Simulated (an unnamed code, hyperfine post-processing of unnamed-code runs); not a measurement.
# A contact shift by hand: 39K in KMnF3

A spin-polarised calculation (DFT, PBEsol+U, plane-wave PAW, default files (PAW set soft_2), collinear spin, scalar-relativistic; the unnamed code) with all Mn moments parallel (S = 2.5 each) puts a spin density ρ↑ − ρ↓ of -0.009297 e/Å³, counted along the moments, at one K nucleus (8 Mn through links of 82 to 90° (16) and 97° (8)). Take g = 2, spin-only moments and Θ = 0 K (a pure Curie law); γ/2π of 39K is 1.9893 MHz/T.

**Task.** Find the contact field, the hyperfine constant and the contact shift at 330 K and 400 K, supposing that the crystal is a paramagnet with these local moments at both.

1. A spin density ρ_s carries a moment density μB ρ_s, and the contact field is B_c = (2μ₀/3) μB ρ_s. For 1 e/Å³ that is 7.769 T, so B_c = -0.07223 T.

2. With H = A S·I summed over the ions, A = γB_c/(2πS) = 1.9893 × −0.07223 / 2.5 = -0.0575 MHz.

3. In a field B0 the paramagnet reaches only a fraction of saturation, M/M_sat = g μB (S + 1) B0 / [3 k_B (T − Θ)]. At 330 K this is 4.7495e-03 per tesla, or 5.56 % at 11.7 T.

4. The shift is that fraction of B_c over B0, so B0 drops out: δ = -0.07223 × 4.7495e-03 × 10⁶ = -343 ppm at 330 K.

5. At 400 K it scales by (330 − Θ)/(400 − Θ) = 0.825, to -283 ppm.

6. The sign says that the spin at the nucleus is opposite to the Mn moments, as where spin polarisation outweighs delocalisation. Over this level and the 2 others of the session's ladder with the same moment and an open gap (any hybrids aside), the field runs from -0.250 to -0.0722 T. Spin flips in this cell gave a rough Θ of -135 K, not relied on, which would scale the first shift by 0.71. Orbital and pseudocontact parts are not included.

Cost of the run (unnamed code, SCF and fields at the nuclei, PBEsol+U, spin-polarised, KMnF3, 10 atoms, k-mesh 6×6×6, cutoff 420 eV): 12 s of wall time on 4 threads of Arm Neoverse V2, shared host.

[Hosts, paths, dates, database ids (printed as entryN), source tags and the programs' standing remarks are cut or masked in the printed files.]
